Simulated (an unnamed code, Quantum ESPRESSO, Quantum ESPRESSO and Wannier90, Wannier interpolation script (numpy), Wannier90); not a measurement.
## Berry curvature and Hall response of MnHg

Aim: the intrinsic anomalous Hall and Nernst conductivities of MnHg, and how far they are converged.

Calculated with Quantum ESPRESSO and Wannier90; PBE, plane waves, spinors with spin–orbit coupling; Wannier interpolation.

## Step 1: Starting point

The structure is tetragonal, space group P4/mmm (No. 123). Conventional cell: a = 3.288 Å, b = 3.288 Å, c = 3.313 Å, α = 90.00°, β = 90.00°, γ = 90.00°. Nearest to Mn lie 8 Hg at 2.85 Å. Nearest to Hg lie 8 Mn at 2.85 Å. Farther neighbours are not listed.

The cell is taken from the Crystallography Open Database. 

## Step 2: The state with spin–orbit coupling

Without spin–orbit coupling the anomalous Hall conductivity of a collinear magnet vanishes, so the run uses two-component states. It also sets the energy scale for the windows of the Wannier step. With the coupling on, the direction of the moments lowers the symmetry and decides which components may be finite.

Starting order: parallel moments, majority spin along (0.00, 0.00, 1.00).

scf.in

```
&control
  calculation = 'scf', prefix = 'w', outdir = './tmp', pseudo_dir = './pseudo'
/
&system
  ibrav = 0, nat = 2, ntyp = 2
  ecutwfc = 82
  occupations = 'smearing', smearing = 'fd', degauss = 0.003675
  nbnd = 55
  noncolin = .true., lspinorb = .true.
  starting_magnetization(1) = 0.350, angle1(1) = 0.0000, angle2(1) = 0.0000
/
&electrons
  conv_thr = 1e-09, mixing_beta = 0.4, mixing_mode = 'plain', electron_maxstep = 100
/
CELL_PARAMETERS angstrom
 3.28800000 0.00000000 0.00000000
 0.00000000 3.28800000 0.00000000
 0.00000000 0.00000000 3.31300000
ATOMIC_SPECIES
 Mn 1.0 Mn.upf
 Hg 1.0 Hg.upf
ATOMIC_POSITIONS crystal
 Mn 0.50000000 0.50000000 0.50000000
 Hg 0.00000000 0.00000000 0.00000000
K_POINTS automatic
 6 6 6 0 0 0
```

The run is started by

```console
> OMP_NUM_THREADS=1 mpirun -n 2 pw.x -nk 2 -in scf.in > scf.out
```

The program printed:

```text
[excerpt: banner, timings and solver notes left out]
Program PWSCF v.7.5 starts
     bravais-lattice index     =            0
     lattice parameter (alat)  =       6.2134  a.u.
     unit-cell volume          =     241.7028 (a.u.)^3
     number of atoms/cell      =            2
     number of atomic types    =            2
     number of electrons       =        35.00
     number of Kohn-Sham states=           55
     kinetic-energy cutoff     =      82.0000  Ry
     charge density cutoff     =     328.0000  Ry
     scf convergence threshold =      1.0E-09
     mixing beta               =       0.4000
     number of iterations used =            8  plain     mixing
     Exchange-correlation= PBE
                           (   1   4   3   4   0   0   0)
     Noncollinear calculation with spin-orbit
     celldm(1)=   6.213419  celldm(2)=   0.000000  celldm(3)=   0.000000
     celldm(4)=   0.000000  celldm(5)=   0.000000  celldm(6)=   0.000000
     crystal axes: (cart. coord. in units of alat)
               a(1) = (   1.000000   0.000000   0.000000 )
               a(2) = (   0.000000   1.000000   0.000000 )
               a(3) = (   0.000000   0.000000   1.007603 )
     reciprocal axes: (cart. coord. in units 2 pi/alat)
               b(1) = (  1.000000  0.000000  0.000000 )
               b(2) = (  0.000000  1.000000  0.000000 )
               b(3) = (  0.000000  0.000000  0.992454 )
     PseudoPot. # 1 for Mn read from file:
     ./pseudo/Mn.upf
     Pseudo is Norm-conserving + core correction, Zval = 15.0
     Generated using ONCVPSP code by D. R. Hamann
     PseudoPot. # 2 for Hg read from file:
     ./pseudo/Hg.upf
     Pseudo is Norm-conserving + core correction, Zval = 20.0
     Generated using ONCVPSP code by D. R. Hamann
     atomic species   valence    mass     pseudopotential
     Mn               15.00     1.00000     Mn( 1.00)
     Hg               20.00     1.00000     Hg( 1.00)
     16 Sym. Ops., with inversion, found
   Cartesian axes
     site n.     atom                  positions (alat units)
         1        Mn     tau(   1) = (   0.5000000   0.5000000   0.5038017  )
         2        Hg     tau(   2) = (   0.0000000   0.0000000   0.0000000  )
     number of k points=    40  Fermi-Dirac smearing, width (Ry)=  0.0037
                       cart. coord. in units 2pi/alat
        k(    1) = (   0.0000000   0.0000000   0.0000000), wk =   0.0046296
        k(    2) = (   0.0000000   0.0000000   0.1654090), wk =   0.0092593
[... cut ...]
    10.4621  10.4782  12.3049  13.2745  13.5121  13.6127  13.9423  14.4494
    14.7630  15.4046  16.0807  16.5804  17.2302  17.5161  18.5080  18.6244
    18.6331  19.6894  19.7662  21.3005  25.5384  25.5913  26.3844  26.7948
    26.8252  27.1809  27.3395  27.6363  35.3343  35.4652  35.7441
          k =-0.5000-0.5000 0.3308 (  3044 PWs)   bands (ev):
   -98.7783 -98.7472 -64.7212 -60.8487 -60.7491 -60.7374 -42.4782 -42.4617
   -42.4489 -42.4416 -34.1206 -33.7160 -33.2075 -29.8478 -29.4359 -29.0986
     7.8048   7.8307   7.8769   7.9162   9.1606   9.1840  10.0696  10.0887
    10.4747  10.4832  12.5127  12.7851  13.0036  14.0745  14.2632  14.4589
    14.7591  15.2817  17.1650  18.1125  18.2129  18.5538  18.6578  18.7626
    19.9118  20.1062  20.2924  21.4720  22.2538  22.9348  23.5248  23.9533
    24.1530  24.6453  24.7291  24.9768  38.5387  38.5792  38.6871
          k =-0.5000-0.5000-0.4962 (  3040 PWs)   bands (ev):
   -98.7783 -98.7471 -64.7210 -60.8485 -60.7495 -60.7377 -42.4777 -42.4646
   -42.4518 -42.4411 -34.1206 -33.7199 -33.2073 -29.8478 -29.4409 -29.0982
     7.8279   7.8333   7.8437   7.8622   9.1045   9.1210  10.4623  10.4840
    10.4861  10.4957  12.6027  12.6850  12.8093  14.4413  14.4642  14.7444
    14.9762  15.2206  17.0513  17.1707  18.6501  18.6605  20.1257  20.5557
    21.0894  21.1132  21.4485  21.5657  21.5929  22.1356  22.1828  22.3391
    22.3710  22.4350  22.5697  22.6667  41.5015  41.5242  41.7177
     the Fermi energy is    16.7069 ev
!    total energy              =    -551.49476806 Ry
     estimated scf accuracy    <          3.0E-10 Ry
     smearing contrib. (-TS)   =      -0.00128024 Ry
     internal energy E=F+TS    =    -551.49348783 Ry
     The total energy is F=E-TS. E is the sum of the following terms:
     one-electron contribution =    -224.48140315 Ry
     hartree contribution      =     126.99625046 Ry
     xc contribution           =     -92.08462324 Ry
     ewald contribution        =    -361.92371191 Ry
     total magnetization       =    -0.00    -0.00     3.98 Bohr mag/cell
     absolute magnetization    =     4.21 Bohr mag/cell
     convergence has been achieved in  12 iterations
     XML data file, charge density, pseudopotentials, collected wavefunctions
     Called by init_run:
     Called by electrons:
     Called by c_bands:
     Called by *egterg:
     Called by h_psi:
                                        0.00s GPU  (     933 calls)
     General routines
     Parallel routines
=------------------------------------------------------------------------------=
   JOB DONE.
=------------------------------------------------------------------------------=
=------------------------------------------------------------------------------=
   JOB DONE.
=------------------------------------------------------------------------------=
```

It took 62 s on 2 MPI ranks of Intel Xeon 6975P-C (Granite Rapids), shared host; 2.1 min of CPU time.

Numbers from this step:

* Fermi energy: 16.71 eV
* magnetization: 0, 0, 3.98 μB
* absolute magnetization: 4.21 μB

Spin moment in the sphere by atom:

```tsv
atom	x (μB)	y (μB)	z (μB)	size
Mn1	0.00	0.00	3.93	3.93
Hg2	0.00	0.00	-0.02	0.02
```

The run ends ferromagnetic, in the typed pattern.

## Step 3: States along a path

A path that lies mostly off the mesh serves as the test of the interpolation.

bands.in

```
&control
  calculation = 'bands', prefix = 'w', outdir = './tmp', pseudo_dir = './pseudo', verbosity = 'low'
/
&system
  ibrav = 0, nat = 2, ntyp = 2
  ecutwfc = 82
  occupations = 'smearing', smearing = 'fd', degauss = 0.003675
  nbnd = 55
  noncolin = .true., lspinorb = .true.
  starting_magnetization(1) = 0.350, angle1(1) = 0.0000, angle2(1) = 0.0000
/
&electrons
  conv_thr = 1e-09, mixing_beta = 0.4, mixing_mode = 'plain', electron_maxstep = 100, diago_full_acc = .true.
/
CELL_PARAMETERS angstrom
 3.28800000 0.00000000 0.00000000
 0.00000000 3.28800000 0.00000000
 0.00000000 0.00000000 3.31300000
ATOMIC_SPECIES
 Mn 1.0 Mn.upf
 Hg 1.0 Hg.upf
ATOMIC_POSITIONS crystal
 Mn 0.50000000 0.50000000 0.50000000
 Hg 0.00000000 0.00000000 0.00000000
K_POINTS crystal_b
6
 0.00000000 0.00000000 0.00000000 10
 0.00000000 0.50000000 0.00000000 10
 0.50000000 0.50000000 0.00000000 10
 0.00000000 0.00000000 0.00000000 10
 0.00000000 0.00000000 0.50000000 10
 0.00000000 0.50000000 0.50000000 10
```

The run is started by

```console
> OMP_NUM_THREADS=1 mpirun -n 2 pw.x -nk 2 -in bands.in > bands.out
```

The program printed:

```text
[excerpt: banner, timings and solver notes left out]
[banner, memory and clock lines left out]
     bravais-lattice index     =            0
     lattice parameter (alat)  =       6.2134  a.u.
     unit-cell volume          =     241.7028 (a.u.)^3
     number of atoms/cell      =            2
     number of atomic types    =            2
     number of electrons       =        35.00
     number of Kohn-Sham states=           55
     kinetic-energy cutoff     =      82.0000  Ry
     charge density cutoff     =     328.0000  Ry
     Exchange-correlation= PBE
[...]
-98.7785 -98.7474 -64.7223 -60.8499 -60.7480 -60.7362 -42.4706 -42.4641
   -42.4480 -42.4304 -34.1129 -33.7206 -33.1986 -29.8385 -29.4420 -29.0876
     7.6600   7.7535   7.8196   7.8294   9.2904   9.3436   9.4400   9.4742
    10.4508  10.4786  12.1851  13.1517  13.7715  14.3980  14.4246  14.4489
    14.5735  14.5751  15.3043  15.3093  17.1811  17.2338  18.0310  18.0337
    18.6191  19.6112  19.9677  21.2431  27.6835  27.7105  28.4841  28.5168
    28.5623  29.0127  29.0711  29.7499  33.9588  33.9813  34.5065
     XML data file, pseudopotentials, collected wavefunctions
                                        0.00s GPU  (    1032 calls)
                                        0.00s GPU  (    1032 calls)
```

It took 46 s on 2 MPI ranks.

## Step 4: Non-self-consistent run

This interface needs every point of a uniform mesh, without symmetry, and many empty states for the outer window.

nscf.in

```
&control
  calculation = 'nscf', prefix = 'w', outdir = './tmp', pseudo_dir = './pseudo', verbosity = 'low'
/
&system
  ibrav = 0, nat = 2, ntyp = 2
  ecutwfc = 82
  occupations = 'smearing', smearing = 'fd', degauss = 0.003675
  nbnd = 90
  noncolin = .true., lspinorb = .true.
  starting_magnetization(1) = 0.350, angle1(1) = 0.0000, angle2(1) = 0.0000
  nosym = .true., noinv = .true.
/
&electrons
  conv_thr = 1e-09, mixing_beta = 0.4, mixing_mode = 'plain', electron_maxstep = 100, diago_full_acc = .true.
/
CELL_PARAMETERS angstrom
 3.28800000 0.00000000 0.00000000
 0.00000000 3.28800000 0.00000000
 0.00000000 0.00000000 3.31300000
ATOMIC_SPECIES
 Mn 1.0 Mn.upf
 Hg 1.0 Hg.upf
ATOMIC_POSITIONS crystal
 Mn 0.50000000 0.50000000 0.50000000
 Hg 0.00000000 0.00000000 0.00000000
K_POINTS crystal
64
 0.0000000000 0.0000000000 0.0000000000 0.01562500
 0.0000000000 0.0000000000 0.2500000000 0.01562500
 0.0000000000 0.0000000000 0.5000000000 0.01562500
 ... (the rest of the uniform mesh)
```

The run is started by

```console
> OMP_NUM_THREADS=1 mpirun -n 2 pw.x -nk 2 -in nscf.in > nscf.out
```

The program printed:

```text
[excerpt: banner, timings and solver notes left out]
[banner, memory and clock lines left out]
     bravais-lattice index     =            0
     lattice parameter (alat)  =       6.2134  a.u.
     unit-cell volume          =     241.7028 (a.u.)^3
     number of atoms/cell      =            2
     number of atomic types    =            2
     number of electrons       =        35.00
     number of Kohn-Sham states=           90
     kinetic-energy cutoff     =      82.0000  Ry
     charge density cutoff     =     328.0000  Ry
[...]
35.5821  35.6065  36.8858  37.6073  40.0220  40.0813  40.2480  40.3869
    40.7021  40.8339  41.0669  41.3455  42.3745  42.6629  43.8846  44.4883
    46.6053  46.6869  47.1011  47.1614  50.3650  50.5434  50.9907  51.1901
    52.7925  52.8549  53.4085  53.4769  53.6155  54.2632  54.5242  54.6871
    54.7850  54.9704
     the Fermi energy is    16.5984 ev
     (compare with:    16.7069 eV, computed in scf)
     XML data file, pseudopotentials, collected wavefunctions
                                        0.00s GPU  (    1147 calls)
                                        0.00s GPU  (    1147 calls)
```

Run time: 1.9 min. Hardware: 2 MPI ranks; 3.7 min of CPU time.

## Step 5: Overlaps, projections and spin matrices

Overlaps between neighbouring points give spreads and the position operator; the spin matrices serve the spin current.

pw2wan.in

```
&inputpp
  outdir = './tmp', prefix = 'w', seedname = 'w'
  write_mmn = .true., write_amn = .true., write_spn = .true., spn_formatted = .true.
/
```

The run is started by

```console
> OMP_NUM_THREADS=1 mpirun -n 2 pw2wannier90.x -in pw2wan.in > pw2wannier90.out
```

The program printed:

```text
[excerpt: banner, timings and solver notes left out]
[banner, memory and clock lines left out]
     Reading nscf_save data
     ./tmp/w.save/
     IMPORTANT: XC functional enforced from input :
     Exchange-correlation= PBE
                           (   1   4   3   4   0   0   0)
     Any further DFT definition will be discarded
     Please, verify this is what you really want
     Reading collected, re-writing distributed wavefunctions
      Spin CASE ( non-collinear )
  Wannier mode is: standalone
  -----------------
  *** Reading nnkp
  -----------------
[...]
0.500000    0.500000    0.503802  1  1  1    1.000000
[... cut ...]
  *** Compute  A projections
  Number of local k points =       64
  AMN calculated
  ---------------
  *** Compute  M
  ---------------
  Number of local k points =       64
  MMN calculated
  ------------------
  *** Compute  Spin
  ------------------
  Number of local k points =       64
  SPIN calculated
  *** Orbital terms are not computed
  *** SHC terms are not computed
  ----------------
  *** Write bands
  ----------------
  *** Plot info is not printed
  *** Parity info is not printed
  ------------
  *** Stop pp
  ------------
     Internal routines:
     Internal routines:
```

It took 25 s on 2 MPI ranks.

## Step 6: Wannier90

Wannier90 first disentangles the subspace, then fixes the gauge.

w.win

```
num_wann = 36
num_bands = 74
exclude_bands = 1-16
dis_win_max = 51.94
dis_froz_max = 19.71
dis_num_iter = 200
dis_conv_tol = 1e-7
dis_mix_ratio = 0.8
num_iter = 200
conv_tol = 1e-6
conv_window = 4
num_print_cycles = 50
guiding_centres = true
spinors = true
spn_formatted = true
write_u_matrices = true
begin projections
f=0.500000,0.500000,0.500000:s;p;d
f=0.000000,0.000000,0.000000:s;p;d
end projections
begin unit_cell_cart
ang
 3.28800000 0.00000000 0.00000000
 0.00000000 3.28800000 0.00000000
 0.00000000 0.00000000 3.31300000
end unit_cell_cart
begin atoms_frac
Mn 0.50000000 0.50000000 0.50000000
Hg 0.00000000 0.00000000 0.00000000
end atoms_frac
mp_grid = 4 4 4
begin kpoints
 0.0000000000 0.0000000000 0.0000000000
 0.0000000000 0.0000000000 0.2500000000
 0.0000000000 0.0000000000 0.5000000000
 ... (the rest of the uniform mesh)
end kpoints
```

The run is started by

```console
> OMP_NUM_THREADS=1 mpirun -n 2 wannier90.x w > wannier90.out
```

The program printed:

```text
[excerpt: banners, tables of k-points and intermediate centres left out]
                                    SYSTEM
                                    ------
                              Lattice Vectors (Ang)
                    a_1     3.288000   0.000000   0.000000
                    a_2     0.000000   3.288000   0.000000
                    a_3     0.000000   0.000000   3.313000
                   Unit Cell Volume:      35.81666  (Ang^3)
                        Reciprocal-Space Vectors (Ang^-1)
                    b_1     1.910944   0.000000   0.000000
                    b_2     0.000000   1.910944   0.000000
                    b_3     0.000000   0.000000   1.896524
 *----------------------------------------------------------------------------*
 |   Site       Fractional Coordinate          Cartesian Coordinate (Ang)     |
 +----------------------------------------------------------------------------+
 | mn   1   0.50000   0.50000   0.50000   |    1.64400   1.64400   1.65650    |
 | hg   1   0.00000   0.00000   0.00000   |    0.00000   0.00000   0.00000    |
 *----------------------------------------------------------------------------*
                                ------------
                                K-POINT GRID
                                ------------
             Grid size =  4 x  4 x  4      Total points =   64
 *---------------------------------- MAIN ------------------------------------*
 |  Number of Wannier Functions               :                36             |
 |  Number of Objective Wannier Functions     :                36             |
 |  Number of input Bloch states              :                74             |
[... cut ...]
  WF centre and spread    4  (  1.643897,  1.644044,  0.934218 )     1.04126535
  WF centre and spread    5  (  2.315663,  1.648652,  1.658474 )     1.01674240
  WF centre and spread    6  (  0.924664,  1.644066,  1.656722 )     1.04083711
  WF centre and spread    7  (  1.647820,  0.972695,  1.661034 )     1.01649732
  WF centre and spread    8  (  1.644157,  0.924745,  1.656661 )     1.04077656
  WF centre and spread    9  (  1.646254,  1.639064,  0.985667 )     1.01527995
  WF centre and spread   10  (  1.644089,  1.643948,  2.378561 )     1.04111374
  WF centre and spread   11  (  1.644141,  1.644000,  1.656714 )     0.51654167
  WF centre and spread   12  (  1.644009,  1.644000,  1.656343 )     0.62922472
  WF centre and spread   13  (  1.644006,  1.643869,  1.657107 )     0.51655968
  WF centre and spread   14  (  1.644001,  1.644001,  1.656228 )     0.62922121
  WF centre and spread   15  (  0.973176,  1.639454,  1.654155 )     1.01594903
  WF centre and spread   16  (  2.363190,  1.643936,  1.656513 )     1.04071935
  WF centre and spread   17  (  1.644877,  1.643962,  1.656492 )     0.51695220
  WF centre and spread   18  (  1.643711,  1.643998,  1.656499 )     0.62890130
  WF centre and spread   19  ( -0.002553, -0.710373,  0.001863 )     1.00497411
  WF centre and spread   20  (  0.001552, -0.710732,  0.000424 )     0.97870745
  WF centre and spread   21  ( -0.000823, -0.001714, -0.711033 )     1.00737120
  WF centre and spread   22  (  0.000031, -0.000369, -0.713370 )     0.98136067
  WF centre and spread   23  (  0.710507, -0.002253, -0.000745 )     1.00505743
  WF centre and spread   24  ( -0.710791, -0.001387, -0.000009 )     0.97884140
  WF centre and spread   25  (  0.001899,  0.710426, -0.001492 )     1.00501812
  WF centre and spread   26  ( -0.001185,  0.710742, -0.000288 )     0.97883774
  WF centre and spread   27  (  0.000818,  0.001619,  0.710885 )     1.00729537
  WF centre and spread   28  ( -0.000060,  0.000344,  0.713313 )     0.98130934
  WF centre and spread   29  (  0.000008, -0.000000, -0.000074 )     0.68369509
  WF centre and spread   30  (  0.000017, -0.000001, -0.000039 )     0.68115615
  WF centre and spread   31  (  0.000002,  0.000063, -0.000261 )     0.68366730
  WF centre and spread   32  (  0.000000,  0.000015, -0.000097 )     0.68112983
  WF centre and spread   33  ( -0.710296,  0.002200,  0.000844 )     1.00492184
  WF centre and spread   34  (  0.710689,  0.001353,  0.000064 )     0.97876945
  WF centre and spread   35  (  0.000449,  0.000034,  0.000004 )     0.68366054
  WF centre and spread   36  ( -0.000257,  0.000019, -0.000000 )     0.68106921
  Sum of centres and spreads ( 29.592049, 29.591993, 29.817005 )    31.78633676
         Spreads (Ang^2)       Omega I      =    25.735160757
        ================       Omega D      =     0.004410378
                               Omega OD     =     6.046765627
    Final Spread (Ang^2)       Omega Total  =    31.786336762
 Writing checkpoint file w.chk... done
 *---------------------------------------------------------------------------*
 |                               PLOTTING                                    |
 *---------------------------------------------------------------------------*
 *===========================================================================*
 *===========================================================================*
 All done: wannier90 exiting
```

Read from the output:

| Property | Result |
| --- | --- |
| gauge-invariant spread | 25.74 Å² |
| diagonal spread | 0.004410 Å² |
| off-diagonal spread | 6.047 Å² |
| total spread | 31.79 Å² |

(Part 1 of 3 ends here.)

[Logs and program files are shortened in this print: banners, set-up blocks, solver, clock and traceback lines can be left out without a mark of their own.]

[Logs are printed without paths, hosts, clocks, repeated set-up lines and the standing remarks that a program may print on its own settings, such as how far it seeks lower states.]

[Hosts, paths, dates, database ids (printed as entryN), source tags and the programs' standing remarks are cut or masked in the printed files.]

[Where a cell is said to come from a database of computed structures, the database is the Materials Project.]

[Lattice constants of own cells that a recipe calls measured were typed without a cited source.]
